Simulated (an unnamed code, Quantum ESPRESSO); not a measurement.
# TiO2 (001), anatase: a film clamped to its substrate

A thin film takes the in-plane lattice of its substrate and is free along the normal. How do the free axis and the stress follow the misfit? The strained cell has c along the film normal; unstrained it is a = 3.7721 Å, b = 3.7721 Å, c = 9.5444 Å, α = 90.00°, β = 90.00°, γ = 90.00°, with 12 atoms.

Calculated with Quantum ESPRESSO 7.5, PBEsol, GBRV 1.5 ultrasoft potentials, cutoff 680 eV, Fermi–Dirac smearing 0.02 eV, k-mesh 7×7×3, no spin polarisation, no spin-orbit coupling.

Relaxed positions at 0 %:

```
atom       x       y       z
  Ti  0.0000  0.0000  0.0000
  Ti  0.0000  0.5000  0.2500
  Ti  0.5000  0.5000  0.5000
  Ti  0.5000  0.0000  0.7500
   O  0.0000  0.0000  0.2077
   O  0.0000  0.5000  0.4577
   O  0.0000  0.5000  0.0423
   O  0.0000  0.0000  0.7923
   O  0.5000  0.5000  0.7077
   O  0.5000  0.0000  0.9577
   O  0.5000  0.0000  0.5423
   O  0.5000  0.5000  0.2923
```

| ε∥ (%) | a (Å) | c (Å) | ε⊥ (%) | σ (GPa, tension positive) |
| --- | --- | --- | --- | --- |
| −3 | 3.6589 | 10.0330 | 5.119 | −8.04 |
| −2 | 3.6966 | 9.8619 | 3.326 | −5.43 |
| 0 | 3.7721 | 9.5444 | 0.000 | 0.00 |
| 1 | 3.8098 | 9.4042 | −1.469 | 2.89 |
| 2 | 3.8475 | 9.2799 | −2.771 | 5.87 |
| 3 | 3.8852 | 9.1712 | −3.910 | 8.84 |

**Question.** A film of this kind shows the reflection with d = c/4 at 2θ = 37.051° (Cu Kα1, λ = 1.5406 Å). What are its in-plane strain and stress?

Least squares with y = y0 + y1 ε + y2 ε² (ε in %) gives ε⊥ = −0.006 + (−1.5116) ε + (0.0682) ε² and σ = 0.03 + (2.817) ε + (0.043) ε² GPa. The linear terms put the ratio of free to applied strain at −1.512 and the biaxial modulus at 282 GPa.

Bragg's law gives c = 4λ/(2 sin θ) = 9.6976 Å, so ε⊥ = 1.606 %. Solving the quadratic for the root near zero gives ε∥ = −1.02 % and σ = −2.80 GPa. The run was made at −1 % and its stress is −2.78 GPa.

With c as the unique axis, zero normal stress gives ε⊥/ε∥ = −2C13/C33 for relaxed atoms, so 2C13/C33 is about 1.51.

The positive ε² term means that the crystal stiffens in tension.

The same fit over all rows at other levels or in other programs gives the strain ratio = −1.511 with PBEsol (unnamed code) and −1.492 with PBEsol (Quantum ESPRESSO, PseudoDojo).

Wall times in the study that this comes from, which may hold more runs than are used here (PBEsol, TiO2), on shared hosts:

| program | run | atoms | k-mesh | cutoff | hardware | runs | wall time |
| --- | --- | --- | --- | --- | --- | --- | --- |
| unnamed code | cell relaxation and bands | 12 | 7×7×3 | 600 eV | 4 threads of Arm Neoverse V2 | 7 | 15 to 28 s each |
| unnamed code | cell relaxation | 6 | 10×10×10 | 600 eV | 4 threads of Arm Neoverse V2 | 1 | 21 s |

[Logs are printed without paths, hosts, clocks, repeated set-up lines and the standing remarks that a program may print on its own settings, such as how far it seeks lower states.]
